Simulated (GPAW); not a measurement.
# Magnetic state of Gd2BiO2 from several starts

Does Gd2BiO2 prefer parallel or opposed moments, or none?

Program: GPAW 26.7.0. Level of theory: PBE with U = 6 eV on Gd f; plane waves with GPAW's PAW setups, scalar-relativistic. Results are calculated unless marked as measured.

## 1. Set-up

The structure is tetragonal, space group I4/mmm (No. 139). Conventional cell: a = 3.912 Å, b = 3.912 Å, c = 13.630 Å, α = 90.00°, β = 90.00°, γ = 90.00°. Nearest to Gd lie 4 O at 2.26 Å. Nearest to Bi lie 8 Gd at 3.58 Å. Nearest to O lie 4 Gd at 2.26 Å. Farther neighbours and most contacts between anions are not listed.

The cell comes from a database of computed structures and need not be the stable phase.

## 2. Start 1: ferro ++

Parallel moments need no larger cell; this start tests for a ferromagnetic state only. A Hubbard U of customary size acts on the open shell; it was not fitted to this crystal.

order1.py reads:

```python
import json
import numpy as np
from ase import Atoms
from ase.parallel import paropen, parprint
from gpaw import GPAW

atoms = Atoms(['Gd', 'Gd', 'Bi', 'O', 'O'],
    cell=[[-1.95599604, 1.95599604, 6.81515531],
         [1.95599604, -1.95599604, 6.81515531],
         [1.95599604, 1.95599604, -6.81515531]],
    scaled_positions=[[0.66636983, 0.66636983, 0.0],
         [0.33363017, 0.33363017, 0.0],
         [0.0, 0.0, 0.0],
         [0.75, 0.25, 0.5],
         [0.25, 0.75, 0.5]],
    pbc=True,
    magmoms=[7.0, 7.0, 0.0, 0.0, 0.0])
atoms.calc = GPAW(mode={'name': 'pw', 'ecut': 700},
    xc='PBE',
    kpts={'size': (8, 8, 8), 'gamma': True},
    occupations={'name': 'fermi-dirac', 'width': 0.05},
    convergence={'density': 1e-05, 'energy': 1e-05},
    maxiter=200,
    setups={'Gd': ':f,6.0'},
    symmetry={'tolerance': 1e-4},
    txt='order1.txt')
e = atoms.get_potential_energy(force_consistent=True)
res = {'free_energy': e, 'energy_sigma0': atoms.get_potential_energy(), 'fermi_energy': atoms.calc.get_fermi_level()}
res['moments'] = atoms.get_magnetic_moments().tolist()
res['total'] = atoms.get_magnetic_moment()
parprint('site moments (muB):', np.round(res['moments'], 3))
parprint(f"total moment: {res['total']:.3f} muB")
parprint(f'free energy: {e:.6f} eV')
atoms.calc.write('order1.gpw')
with paropen('results.json', 'w') as f:
    json.dump(res, f)
```

On the command line:

```bash
$ OMP_NUM_THREADS=1 mpirun -n 4 gpaw python order1.py > order1.log
```

Output:

```text
UserWarning: The angles between your unit-cell vectors are 149.2, 149.2 and 44.2 degrees.  Results may be wrong!  Please Niggli-reduce your unit-cell so that the angles are closer to 90 degrees:

  from ase.build import niggli_reduce
  niggli_reduce(atoms)

UserWarning: The angles between your unit-cell vectors are 149.2, 149.2 and 44.2 degrees.  Results may be wrong!  Please Niggli-reduce your unit-cell so that the angles are closer to 90 degrees:

  from ase.build import niggli_reduce
  niggli_reduce(atoms)

UserWarning: The angles between your unit-cell vectors are 149.2, 149.2 and 44.2 degrees.  Results may be wrong!  Please Niggli-reduce your unit-cell so that the angles are closer to 90 degrees:

  from ase.build import niggli_reduce
  niggli_reduce(atoms)

UserWarning: The angles between your unit-cell vectors are 149.2, 149.2 and 44.2 degrees.  Results may be wrong!  Please Niggli-reduce your unit-cell so that the angles are closer to 90 degrees:

  from ase.build import niggli_reduce
  niggli_reduce(atoms)

site moments (muB): [ 6.923  6.923 -0.017 -0.025 -0.025]
total moment: 14.016 muB
free energy: -55.423110 eV

--- order1.txt ---
Input parameters:
  mode=PW(ecut=700),
  convergence={'density': 1e-05, 'energy': 1e-05},
  kpts=MonkhorstPack(size=(8, 8, 8), gamma=True),
  maxiter=200,
  occupations=Occupations(name='fermi-dirac', width=0.05),
  setups={'Gd': ':f,6.0'},
  symmetry=Symmetry(tolerance=0.0001),
  xc=XC(name='PBE')

Diagonalizing LCAO Hamiltonian
Converting LCAO to pw mode

       Gd

       GdO
            O

       Bi

Atoms  # Å, Bohr magnetons
|   | symbol |         x |         y |        z |    initial magnetic moments |
|---|--------|-----------|-----------|----------|-----------------------------|
| 0 |     Gd |  0.000000 | -0.000000 | 9.082828 | ( 0.0000,  0.0000,  7.0000) |
| 1 |     Gd | -0.000000 |  0.000000 | 4.547483 | ( 0.0000,  0.0000,  7.0000) |
| 2 |     Bi |  0.000000 |  0.000000 | 0.000000 | ( 0.0000,  0.0000,  0.0000) |
| 3 |      O |  0.000000 |  1.955996 | 3.407578 | ( 0.0000,  0.0000,  0.0000) |
| 4 |      O |  1.955996 |  0.000000 | 3.407578 | ( 0.0000,  0.0000,  0.0000) |

Unit cell  # Å
| periodic |         x |         y |         z |  lengths |     angles |
|----------|-----------|-----------|-----------|----------|------------|
|      yes | -1.955996 |  1.955996 |  6.815155 | 7.355147 | 149.154881 |
|      yes |  1.955996 | -1.955996 |  6.815155 | 7.355147 | 149.154881 |
|      yes |  1.955996 |  1.955996 | -6.815155 | 7.355147 |  44.183378 |

Number of symmetries: 16

BZ-sampling:
  Number of BZ points: 512
  Number of IBZ points: 59

  Monkhorst-Pack size: [8, 8, 8]
  Monkhorst-Pack shift: [0.0625, 0.0625, 0.0625]

K-points  # in reciprocal-cell coordinates
|     |                                coordinates |     weight |
|-----|--------------------------------------------|------------|
|   0 | (  0.00000000,   0.00000000,   0.00000000) | 0.00195312 |
|   1 | (  0.12500000,  -0.12500000,   0.00000000) | 0.00781250 |
|   2 | (  0.12500000,  -0.12500000,   0.12500000) | 0.00781250 |
|   3 | (  0.12500000,   0.00000000,   0.00000000) | 0.01562500 |
|   4 | (  0.12500000,   0.12500000,  -0.12500000) | 0.00390625 |
|   5 | (  0.25000000,  -0.25000000,   0.00000000) | 0.00781250 |
|   6 | (  0.25000000,  -0.25000000,   0.12500000) | 0.01562500 |
|   7 | (  0.25000000,  -0.25000000,   0.25000000) | 0.00781250 |
|   8 | (  0.25000000,  -0.12500000,   0.00000000) | 0.03125000 |
|   9 | (  0.25000000,  -0.12500000,   0.12500000) | 0.01562500 |
| ... |                                            |            |
|  58 | (  0.50000000,   0.50000000,   0.50000000) | 0.00195312 |

Plane wave coefficients: 4418
Cutoff: 700.0 eV

Spin-components: 2 (collinear spins)
Bands:           51
Projectors:      32
Spin-degeneracy: 1
Datatype:        complex128

Parallelization:
  kpt:    4
  domain: 1
  band:   1

Density:
  Valence electrons: 63.0
  Components: 2
  Grid points: [45 45 45]
  Charge: 0.0  # |e|

Potential:
  Grid points: [45 45 45]

species:
  Gd:
    name:    Gadolinium
    Z:       64.0
    valence: 18
    core:    46
    charge:  0.0  # [|e|]
    Hubbard: {U: 6.0,  # eV
              l: 3,
              scale: True}
    compensation charges:
      type: gauss
      rc: 0.35  # [Å]
      lmax: 2
    cutoffs:
      filter: 1.17  # [Å]
      core: 1.83  # [Å]
    projectors
    | kind |    occ | energy [eV] | rcut [Å] |
    |------|--------|-------------|----------|
    |   5s |  2.000 |     -49.740 |    1.164 |
    |   6s |  2.000 |      -4.126 |    1.164 |
    |   5p |  6.000 |     -27.264 |    1.164 |
    |   6p |  0.000 |      -1.333 |    1.164 |
    |   5d |  1.000 |      -2.532 |    1.164 |
    |   4f |  7.000 |      -8.689 |    1.164 |
    |    d |        |      24.679 |    1.164 |
    |    f |        |      18.522 |    1.164 |

    Using partial waves for Gd as LCAO basis

  Bi:
    name:    Bismuth
    Z:       83.0
    valence: 15
    core:    68
    charge:  0.0  # [|e|]
    compensation charges:
      type: gauss
      rc: 0.38  # [Å]
      lmax: 2
    cutoffs:
      filter: 2.23  # [Å]
      core: 2.33  # [Å]
    projectors
    | kind |    occ | energy [eV] | rcut [Å] |
    |------|--------|-------------|----------|
    |   6s |  2.000 |     -14.385 |    1.286 |
    |   6p |  3.000 |      -4.580 |    1.275 |
    |   5d | 10.000 |     -27.119 |    1.349 |
    |    s |        |      12.827 |    1.286 |
    |    p |        |      22.631 |    1.275 |
    |    d |        |       0.093 |    1.349 |

    Using partial waves for Bi as LCAO basis

  O:
    name:    Oxygen
    Z:       8.0
    valence: 6
    core:    2
    charge:  0.0  # [|e|]
    compensation charges:
      type: gauss
      rc: 0.21  # [Å]
      lmax: 2
    cutoffs:
      filter: 1.17  # [Å]
      core: 0.83  # [Å]
    projectors
    | kind |    occ | energy [eV] | rcut [Å] |
    |------|--------|-------------|----------|
    |   2s |  2.000 |     -23.961 |    0.688 |
    |   2p |  4.000 |      -9.029 |    0.598 |
    |    s |        |       3.251 |    0.688 |
    |    p |        |      18.182 |    0.598 |
    |    d |        |       0.000 |    0.619 |

    Using partial waves for O as LCAO basis

Reference energy: -1202333.235405  # eV

eigensolver:
  PPCG
  Converge bands: occupied
  niter=2

density mixing:
  MSR1-Mixer
  Pratt-step length: 0.05
  Maximum mixing coefficient: 0.75
  Old densities: 10
  SVD Regularization: 0.005
  Good broyden scale: 1.0
  Trust region scale: 1.0
  Backstep threshold: 4.0
  History deletion threshold: 6.0
  Fourier metric: weight=20.0, sigma=0.015

occupation numbers:
  Fermi-Dirac:
    width: 0.0500  # eV

poisson solver:
  ecut: 5600.0  # eV

xc functional:
  name: PBE with 2 nearest neighbor stencil

convergence criteria:
- Maximum integral of absolute [dens]ity change: 1e-05 electrons / valence electron
- Maximum [total energy] change in last 3 cyles: 1e-05 eV / valence electron
- Maximum integral of absolute [eigenst]ate change: 4e-08 eV^2 / valence electron
maximum number of iterations: 200

SCF iterations
|iter     |      energy | eigst |  dens |  magmom |
|---------|-------------|-------|-------|---------|
|iter:   1|       0s |  -69.530377 | +0.63 |       | +13.9927|
|iter:   2|      28s |  -64.796181 | -0.62 | -0.93 | +13.9678|
|iter:   3|      56s |  -57.232202 | -0.02 | -1.01 | +14.1129|
|iter:   4|      84s |  -56.028367 | -0.84 | -1.21 | +14.1647|
|iter:   5|     112s |  -55.391607 | -0.89 | -1.32 | +14.1583|
|iter:   6|     141s |  -55.417809 | -2.25 | -1.75 | +14.0992|
|iter:   7|     169s |  -55.419297 | -3.19 | -1.98 | +14.0249|
|iter:   8|     197s |  -55.417779 | -3.55 | -2.48 | +14.0055|
|iter:   9|     225s |  -55.417801 | -4.59 | -3.15 | +14.0113|
|iter:  10|     253s |  -55.417817c| -5.44 | -3.55 | +14.0150|
|iter:  11|     281s |  -55.417818c| -6.50 | -4.17 | +14.0158|
|iter:  12|     300s |  -55.417817c| -7.50c| -4.80 | +14.0158|
|iter:  13|     314s |  -55.417817c| -7.80c| -5.12c| +14.0157|

Converged in 13 steps
Energy contributions relative to reference atoms: (reference = -1202333.235405)

Energy contributions:
  Kinetic:         125.943491
  Coulomb:        -117.938590
  Zero:             -2.375854
  External:          0.000000
  Xc:              -61.041573
  Entropy:          -0.010585
  Spinorbit:         0.000000
  ----------------------------
  Free energy:     -55.423110
  Extrapolated:    -55.417817

dipole moment: (-29.426753, -29.426753, 49.600403)  # |e|*Ang

Total magnetic moment: (0.000000, 0.000000, 14.015705)

Local magnetic moments
|        x |        y |         z |
|----------|----------|-----------|
| 0.000000 | 0.000000 |  6.923067 |  # Gd   0
| 0.000000 | 0.000000 |  6.923067 |  # Gd   1
| 0.000000 | 0.000000 | -0.016840 |  # Bi   2
| 0.000000 | 0.000000 | -0.025408 |  # O    3
| 0.000000 | 0.000000 | -0.025408 |  # O    4

Fermi level: 8.659
Eigenvalues  # (at kpt = [0.000, 0.000, 0.000])
| band index |      eig [eV] | occ [0-1] |      eig [eV] | occ [0-1] |
|------------|---------------|-----------|---------------|-----------|
|          0 |       -36.538 |     1.000 |       -33.437 |     1.000 |
|        ... |               |           |               |           |
|         22 |         1.158 |     1.000 |         7.333 |     1.000 |
|         23 |         1.199 |     1.000 |         9.488 |     0.000 |
|         24 |         1.199 |     1.000 |         9.488 |     0.000 |
|         25 |         1.201 |     1.000 |        10.721 |     0.000 |
|         26 |         1.201 |     1.000 |        11.204 |     0.000 |
|         27 |         1.201 |     1.000 |        11.583 |     0.000 |
|         28 |         1.222 |     1.000 |        11.790 |     0.000 |
|         29 |         1.267 |     1.000 |        11.947 |     0.000 |
|         30 |         2.671 |     1.000 |        12.344 |     0.000 |
|         31 |         3.315 |     1.000 |        12.344 |     0.000 |
|         32 |         3.315 |     1.000 |        12.434 |     0.000 |
|         33 |         3.584 |     1.000 |        12.461 |     0.000 |
|         34 |         5.437 |     1.000 |        12.461 |     0.000 |
|         35 |         5.438 |     1.000 |        12.461 |     0.000 |
|         36 |         7.352 |     1.000 |        12.464 |     0.000 |
|         37 |         9.460 |     0.000 |        12.464 |     0.000 |
|        ... |               |           |               |           |
|         50 |        15.133 |     0.000 |        16.101 |     0.000 |

No gap
No difference between direct/indirect transitions
```

Elapsed: 6 min, on 4 MPI ranks of Arm Neoverse V1, shared host; peak memory 2.4 GiB; 24 min of CPU time.

The program warns that the cell vectors are strongly skewed. A reduced cell would be the safer input.

Spin moment in the augmentation sphere by atom:

```csv
atom,spin moment in the augmentation sphere (μB)
Gd1,6.92
Gd2,6.92
Bi3,-0.02
O4,-0.03
O5,-0.03
```

Read from the output:

| Quantity | Value |
| --- | --- |
| magnetization | 14.02 μB |
| final state | ferromagnetic |

After 13 cycles the largest moment stands at 6.92 μB.

[end of part 1 of 2]

[Logs and program files are shortened in this print: banners, set-up blocks, solver, clock and traceback lines can be left out without a mark of their own.]

[Logs are printed without paths, hosts, clocks, repeated set-up lines and the standing remarks that a program may print on its own settings, such as how far it seeks lower states.]

[Hosts, paths, dates, database ids (printed as entryN), source tags and the programs' standing remarks are cut or masked in the printed files.]

[Where a cell is said to come from a database of computed structures, the database is the Materials Project.]
